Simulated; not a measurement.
## Tc of Cd (P6_3/mmc) from its phonons

Wanted: λ, ω_log and Tc of Cd (P6_3/mmc). The cell shown first is a relaxed one, from steps not shown here.

Method: DFT PBE, scalar-relativistic, plane waves, PAW; PAW set soft_1.

## Step 1: The cell after earlier relaxation steps

It takes space group P6_3/mmc (No. 194, hexagonal). Conventional cell: a = 2.998 Å, b = 2.998 Å, c = 5.934 Å, α = 90.00°, β = 90.00°, γ = 120.00°. Cd has 6 Cd at 3.00 Å nearest.

Structure file:

```cif
data_structure
_symmetry_space_group_name_H-M 'P 1'
_symmetry_Int_Tables_number 1
_cell_length_a 2.9982
_cell_length_b 2.9982
_cell_length_c 5.9341
_cell_angle_alpha 90.000
_cell_angle_beta 90.000
_cell_angle_gamma 120.000
_cell_volume 46.20
loop_
_atom_site_label
_atom_site_type_symbol
_atom_site_fract_x
_atom_site_fract_y
_atom_site_fract_z
_atom_site_occupancy
Cd1 Cd 0.33333 0.66667 0.25000 1
Cd2 Cd 0.66667 0.33333 0.75000 1
```

## Step 2: Coupling and resistivity: q 6×6×2, k 12×12×6, scattering 24×24×8

The run that gives the couplings also evaluates McMillan's and Allen and Dynes's formulas and, where asked, the Eliashberg equations, over a range of μ*.

input.yaml reads:

```yaml
crystal:
  lattice:
    - [2.9982171966, 0.0, 0.0]
    - [-1.4991085983, 2.5965322583, 0.0]
    - [0.0, 0.0, 5.9340501968]
  atoms:
    - { symbol: Cd, position: [0.3333333333, 0.6666666667, 0.25] }
    - { symbol: Cd, position: [0.6666666667, 0.3333333333, 0.75] }
kpoints:
  mp_grid: { grid: [12, 12, 6] }
hamiltonian:
  xc: pbe
  pseudopotentials: { kind: paw, paw: { folder: soft_1 } }
scf:
  occupations: { method: methfessel_paxton, width: 0.2 }
output:
  eigenvalues: true
phonons:
  method: dfpt
  qmesh: [6, 6, 2]
  temperatures: { t_max: 1000, t_step: 50 }
  qpath:
    path:
      - [[0.0, 0.0, 0.0], [0.5, 0.0, 0.0], [0.33333333, 0.33333333, 0.0], [0.0, 0.0, 0.0], [0.0, 0.0, 0.5], [0.5, 0.0, 0.5], [0.33333333, 0.33333333, 0.5], [0.0, 0.0, 0.5]]
      - [[0.5, 0.0, 0.5], [0.5, 0.0, 0.0]]
    npoints: 6
  electrical_resistivity:
    mesh: [24, 24, 8]
    temperatures: [20.0, 50.0, 80.0, 100.0, 150.0, 200.0, 273.0, 300.0, 400.0, 500.0, 600.0, 800.0]
  superconductivity: { mesh: [24, 24, 8] }
```

Command:

```sh
$ dft run input.yaml --threads 16 --pin off --max-ram 92160MiB --backend cuda --events-out ev --progress --plain --runs-dir out --max-vram 78GiB
```

Numbers of over 12 decimals in the logs are rounded to 6 here.

The log of the run:

```text
Engine: dft, aarch64-unknown-linux-gnu
Pseudopotentials: kind: paw
Pseudopotential: Cd, paw, valence charge 20, recommended cutoff 420 eV (normal), soft_1/Cd.paw
Functional definition: PBE
  parameter kappa = 0.804
  parameter beta = 0.066725
  exchange = pbe_x(kappa = kappa, mu = beta*pi^2/3)
  correlation = pbe_c(beta = beta)
[...]
Crystal: 2 atoms, lattice volume = 46.196 Å³
Basis set: ecut = 420 eV, 859 PW (Γ), exchange–correlation on 48×48×80 points (8 copies of the dense FFT grid, shifted against one another)
Bands: 24, of which v1, the nominal top of the filled ones, is band 20 counted from 1 (19 counted from 0)
Symmetry: 24 space group operations
k-points: 76 of 864
Non-local potential: Cd, projectors of the file, l = 0: 3, l = 1: 2, l = 2: 2, l = 3: 1
PAW form: soft (Blöchl's): semilocal exchange-correlation on the pseudo side does not see the compensation charge
PAW one-centre angular grid: Cd, 590 points (default); XC on 64 Gauss nodes
Initial density: superposition of atomic densities (chi_scale 0.1, normalization cell)
Initial wavefunctions: pseudopotential atomic-orbital guess
[...]
Functional: x = pbe(κ = 0.804, μ = 0.219515), c = pbe(β = 0.066725)
SCF iter   1: F=—  HF=-16509.158155 eV  |F-HF|=—  |Δ(HF+E_count)|=         —  Δρ=2.69e-2  dr2=4.10e-1  ethr=3.10e-3  ⟨swp⟩=4.4  Hψ=6597  notcnv=0
preconditioner: auto → Resta (q_TF=auto, 2.664 Å⁻¹)  ε∞=5.5  [insulator: Δε(μ)=0.217 eV  Ē_g=12.581 eV  σ=0.200 eV  W_gap=0.64  n_scr=22 (ndim 8)  ℏωp=26.8 eV  f_vac=0.000  D(μ)=0.49/eV (n_scr^D=2)  ε∞_Penn≈5.5]
SCF iter   2: F=—  HF=-16509.074458 eV  |F-HF|=—  |Δ(HF+E_count)|=   8.37e-2  S|Δr|=    0.00e0  Δρ=1.29e-2  dr2=8.62e-2  ethr=1.02e-3  ⟨swp⟩=2.3  Hψ=3321  notcnv=0
[...]
SCF iter   9: F=-16509.061411 eV  HF=-16509.061411 eV  |F-HF|=0.00e0  |Δ(HF+E_count)|=   1.09e-9  S|Δr|=    0.00e0  Δρ=1.07e-7  dr2=3.94e-12  ethr=1.00e-12  ⟨swp⟩=3.5  Hψ=7950  notcnv=0
SCF 1 converged in 9 iterations: F = -16509.061411 eV  dr2 = 3.94e-12
  greatest PAW one-centre occupation: 1.000 electrons in one spin orbital (limit 2), on the Cd atom at site 1 (counted from 0), in its partial waves of l = 0
[...]
NSCF: frozen V_eff on 76 k-points, pencils in batches of 32, up to order 96
[...]
NSCF: frozen V_eff on 76 k-points
[...]
DFPT response loops at q = (0, 0, 0) (fractional): preconditioner auto → Kerker (q_TF=auto, 2.664 Å⁻¹) (partly filled bands, converged f_vac=0.000); β = 1.00, the filter's whole step (`scf.mixing.beta` (0.50) is not read by the response loops under this deck's `scf.mixing.preconditioner`; to damp them name `kerker` or `kerker_dos`, under which they read `scf.mixing.beta`, and type it under 1.00, their step now; both keys bind the ground state too); Anderson in place of MSR1; while a model of the screening serves, it and β = 1 on shorter waves in the place of filter and β
[...]
NSCF: frozen V_eff on 76 k-points
[...]
DFPT response loops at q = (0, 0, -0.5) (fractional): mixed as the last ones told, above
[...]
DFPT response loops at q = (0, 0.166667, 0) (fractional): mixed as the last ones told, above
[...]
DFPT response loops at q = (0, 0.166667, -0.5) (fractional): mixed as the last ones told, above
[...]
DFPT response loops at q = (0, 0.333333, 0) (fractional): mixed as the last ones told, above
[...]
DFPT response loops at q = (0, 0.333333, -0.5) (fractional): mixed as the last ones told, above
[...]
DFPT response loops at q = (0, -0.5, 0) (fractional): mixed as the last ones told, above
[...]
DFPT response loops at q = (0, -0.5, -0.5) (fractional): mixed as the last ones told, above
[...]
DFPT response loops at q = (0.166667, 0.166667, 0) (fractional): mixed as the last ones told, above
[...]
DFPT response loops at q = (0.166667, 0.166667, -0.5) (fractional): mixed as the last ones told, above
[...]
DFPT response loops at q = (0.166667, 0.333333, 0) (fractional): mixed as the last ones told, above
[...]
DFPT response loops at q = (0.166667, 0.333333, -0.5) (fractional): mixed as the last ones told, above
[...]
DFPT response loops at q = (0.333333, 0.333333, 0) (fractional): mixed as the last ones told, above
[...]
SCF 2 converged in 9 iterations: F = -16509.061411 eV  dr2 = 3.91e-12
[...]
SCF converged after 9 iterations
[...]
Hall coefficient in a weak field at 50 K (a third of the trace): 1.215e-10 m³/C (as a tensor it moves by 13.6 % between the two finest meshes); by each state's relaxation time: 1.398e-10 m³/C; by a constant relaxation time: -2.955e-11 m³/C
  mean free path at 80 K (of a tensor a third of its trace): 24.4 nm by what each carries, 21.7 by the Fermi surface alone
  Hall coefficient in a weak field at 80 K (a third of the trace): 1.127e-10 m³/C (as a tensor it moves by 12.1 % between the two finest meshes); by each state's relaxation time: 1.303e-10 m³/C; by a constant relaxation time: -2.914e-11 m³/C
  mean free path at 100 K (of a tensor a third of its trace): 19.2 nm by what each carries, 17.1 by the Fermi surface alone
  Hall coefficient in a weak field at 100 K (a third of the trace): 1.103e-10 m³/C (as a tensor it moves by 11.1 % between the two finest meshes); by each state's relaxation time: 1.276e-10 m³/C; by a constant relaxation time: -2.879e-11 m³/C
  mean free path at 150 K (of a tensor a third of its trace): 12.6 nm by what each carries, 11.2 by the Fermi surface alone
  Hall coefficient in a weak field at 150 K (a third of the trace): 1.082e-10 m³/C (as a tensor it moves by 8.5 % between the two finest meshes); by each state's relaxation time: 1.252e-10 m³/C; by a constant relaxation time: -2.795e-11 m³/C
  mean free path at 200 K (of a tensor a third of its trace): 9.39 nm by what each carries, 8.38 by the Fermi surface alone
  Hall coefficient in a weak field at 200 K (a third of the trace): 1.078e-10 m³/C (as a tensor it moves by 6.1 % between the two finest meshes); by each state's relaxation time: 1.247e-10 m³/C; by a constant relaxation time: -2.741e-11 m³/C
  mean free path at 273 K (of a tensor a third of its trace): 6.84 nm by what each carries, 6.11 by the Fermi surface alone
  Hall coefficient in a weak field at 273 K (a third of the trace): 1.079e-10 m³/C (as a tensor it moves by 3.5 % between the two finest meshes); by each state's relaxation time: 1.246e-10 m³/C; by a constant relaxation time: -2.713e-11 m³/C
  mean free path at 300 K (of a tensor a third of its trace): 6.21 nm by what each carries, 5.55 by the Fermi surface alone
  Hall coefficient in a weak field at 300 K (a third of the trace): 1.081e-10 m³/C (as a tensor it moves by 2.8 % between the two finest meshes); by each state's relaxation time: 1.247e-10 m³/C; by a constant relaxation time: -2.712e-11 m³/C
  mean free path at 400 K (of a tensor a third of its trace): 4.63 nm by what each carries, 4.13 by the Fermi surface alone
  Hall coefficient in a weak field at 400 K (a third of the trace): 1.088e-10 m³/C (as a tensor it moves by 1.7 % between the two finest meshes); by each state's relaxation time: 1.251e-10 m³/C; by a constant relaxation time: -2.726e-11 m³/C
  mean free path at 500 K (of a tensor a third of its trace): 3.69 nm by what each carries, 3.28 by the Fermi surface alone
  Hall coefficient in a weak field at 500 K (a third of the trace): 1.096e-10 m³/C (as a tensor it moves by 2.0 % between the two finest meshes); by each state's relaxation time: 1.256e-10 m³/C; by a constant relaxation time: -2.751e-11 m³/C
  mean free path at 600 K (of a tensor a third of its trace): 3.06 nm by what each carries, 2.72 by the Fermi surface alone
  Hall coefficient in a weak field at 600 K (a third of the trace): 1.104e-10 m³/C (as a tensor it moves by 2.6 % between the two finest meshes); by each state's relaxation time: 1.260e-10 m³/C; by a constant relaxation time: -2.780e-11 m³/C
  mean free path at 800 K (of a tensor a third of its trace): 2.27 nm by what each carries, 2.02 by the Fermi surface alone
  Hall coefficient in a weak field at 800 K (a third of the trace): 1.113e-10 m³/C (as a tensor it moves by 3.0 % between the two finest meshes); by each state's relaxation time: 1.263e-10 m³/C; by a constant relaxation time: -2.851e-11 m³/C
  the resistivity times a path that all electrons share, by the Fermi surface of the deck's mesh alone (a third of the trace): 1.214e-15 Ω·m²
  not converged in the mesh (λ; λ_tr; the resistivity at 20 K by 21.39 %; the resistivity at 50 K by 19.63 %; the resistivity at 80 K by 19.29 %; the resistivity at 100 K by 19.37 %; the resistivity at 150 K by 20.38 %; the resistivity at 200 K by 21.96 %; the resistivity at 273 K by 24.11 %; the resistivity at 300 K by 24.73 %; the resistivity at 400 K by 26.19 %; the resistivity at 500 K by 26.67 %; the resistivity [...]
  vibrations of 72 cells: unjudged by the run; compare a larger repeat
  the changes of the potential over all sites missed a rigid shift's by 0.00 % (the site terms' by 0.00 %)
  at the force constants' own smearing the fine mesh and the k-points of their solves give squared frequencies that differ by 51.9 % of the larger at the most, at (0.3333, 0.3333, -0.5)
--- Superconductivity: potentials and phonons of a 6×6×2 supercell ---
           mesh         λ    ħω_log (meV)  μ* declared at (meV)
        24×24×8    1.2516           2.920                5.017
        12×12×4    1.2814           2.651                4.626
  λ by the species' shares of the modes' patterns: Cd 1.2516
  with the Fermi level up to 18.1 meV (the hardest mode) off, states and modes as they are: density of states 0.2578 to 0.2621 /eV of one spin and cell, λ 1.2489 to 1.2549
  transition temperature on the deck's mesh (K), isotropic and anisotropic, restricted to the Fermi surface (FSR) and over the full bandwidth (FBW), and the last with the density of states resolved in a narrower window:
        μ*   McMillan   Allen–Dynes      iso. FSR      iso. FBW    aniso. FSR    aniso. FBW  narrow window
      0.08      3.421         3.854         3.576         3.576         3.806         3.806          3.806
      0.10      3.191         3.552         3.251         3.251         3.497         3.498          3.498
      0.12      2.961         3.264         2.946         2.946         3.210         3.210          3.210
      0.13      2.847         3.125         2.801         2.801         3.073         3.073          3.073
      0.14      2.734         2.988         2.661         2.661         2.941         2.942          2.942
      0.16      2.509         2.723         2.394         2.394         2.692         2.692          2.692
      0.20      2.071         2.221         1.914         1.913         2.244         2.244          2.244
  isotope coefficients −∂ln Tc/∂ln M under μ* = 0.13, the force constants as they are, of the isotropic transitions restricted to the Fermi surface and over the full bandwidth: Cd 0.457 and 0.457
  gaps at the Fermi level over the full bandwidth under μ* = 0.1, 0.874 K: 0.318 to 0.803 meV
  gaps at the Fermi level over the full bandwidth under μ* = 0.13, 0.768 K: 0.251 to 0.702 meV
  gaps at the Fermi level over the full bandwidth under μ* = 0.16, 0.673 K: 0.196 to 0.612 meV
  not converged in the mesh (λ): between neighbouring meshes, the two finest first, λ moves by 2.38 % and the anisotropic transition temperature over the full bandwidth at μ* = 0.13 by 3.51 %; converged means that the two finest part by at most 2.00 % and 5.00 %
  vibrations of 72 cells: unjudged by the run; compare a larger repeat
  the changes of the potential over all sites missed a rigid shift's by 0.00 % (the site terms' by 0.00 %)
  at the force constants' own smearing the fine mesh and the k-points of their solves give squared frequencies that differ by 51.9 % of the larger at the most, at (0.3333, 0.3333, -0.5)
```

Elapsed: 81 s, on 1 × NVIDIA GB200 with 16 threads of Arm Neoverse V2, shared host; peak memory 11 GiB.

Reading the cycles: dr2 is the Hartree energy of the density residual (eV), the measure of convergence; HF is the Harris–Foulkes estimate of the energy, which meets the free energy F at convergence.

Numbers from this step:

```
volume per atom                                                                : 23.10 Å³/atom
metallic on mesh                                                               : yes
gap on the k-mesh                                                              : 0 eV
zero-point energy                                                              : 0.02683 eV/cell
share of imaginary modes in the plain interpolation between solved wavevectors : 0
highest frequency, solved or plainly interpolated                              : 146.6 cm⁻¹
Debye temperature (second moment)                                              : 154 K
resistivity at 300 K                                                           : 23.2 μΩ cm, mean of the axes
coupling constant λ                                                            : 1.252
density of states at the Fermi level                                           : 0.26 states/eV a spin and cell
log mean phonon energy ħω_log                                                  : 2.92 meV
transport coupling constant λ_tr                                               : 0.9889, 0.9889, 1.808 (xx, yy, zz)
Drude plasma energy                                                            : 7.633, 7.633, 7.88 eV (xx, yy, zz)
resistivity times mean free path                                               : 11.91, 11.91, 12.61 × 10⁻¹⁶ Ω m² (xx, yy, zz)
second-moment phonon energy ħω₂                                                : 5.017 meV
coupling λ by branch                                                           : 0.734, 0.347, 0.0408, 0.0394, 0.0438, 0.0469 (branches by rank of frequency)
```

Transition temperatures:

```
  μ*  McMillan Tc (K)  Allen–Dynes Tc (K)  isotropic Fermi-surface Tc (K)  isotropic full bandwidth Tc (K)  anisotropic Fermi-surface Tc (K)  anisotropic full bandwidth Tc (K)  anisotropic narrow window Tc (K)
0.08             3.42                3.85                            3.58                             3.58                              3.81                               3.81                              3.81
 0.1             3.19                3.55                            3.25                             3.25                               3.5                                3.5                               3.5
0.12             2.96                3.26                            2.95                             2.95                              3.21                               3.21                              3.21
0.13             2.85                3.12                             2.8                              2.8                              3.07                               3.07                              3.07
0.14             2.73                2.99                            2.66                             2.66                              2.94                               2.94                              2.94
0.16             2.51                2.72                            2.39                             2.39                              2.69                               2.69                              2.69
 0.2             2.07                2.22                            1.91                             1.91                              2.24                               2.24                              2.24
```

[end of part 1 of 2]

[Logs are printed without paths, hosts, clocks, repeated set-up lines and the standing remarks that a program may print on its own settings, such as how far it seeks lower states.]

[Hosts, paths, dates, database ids (printed as entryN), source tags and the programs' standing remarks are cut or masked in the printed files.]
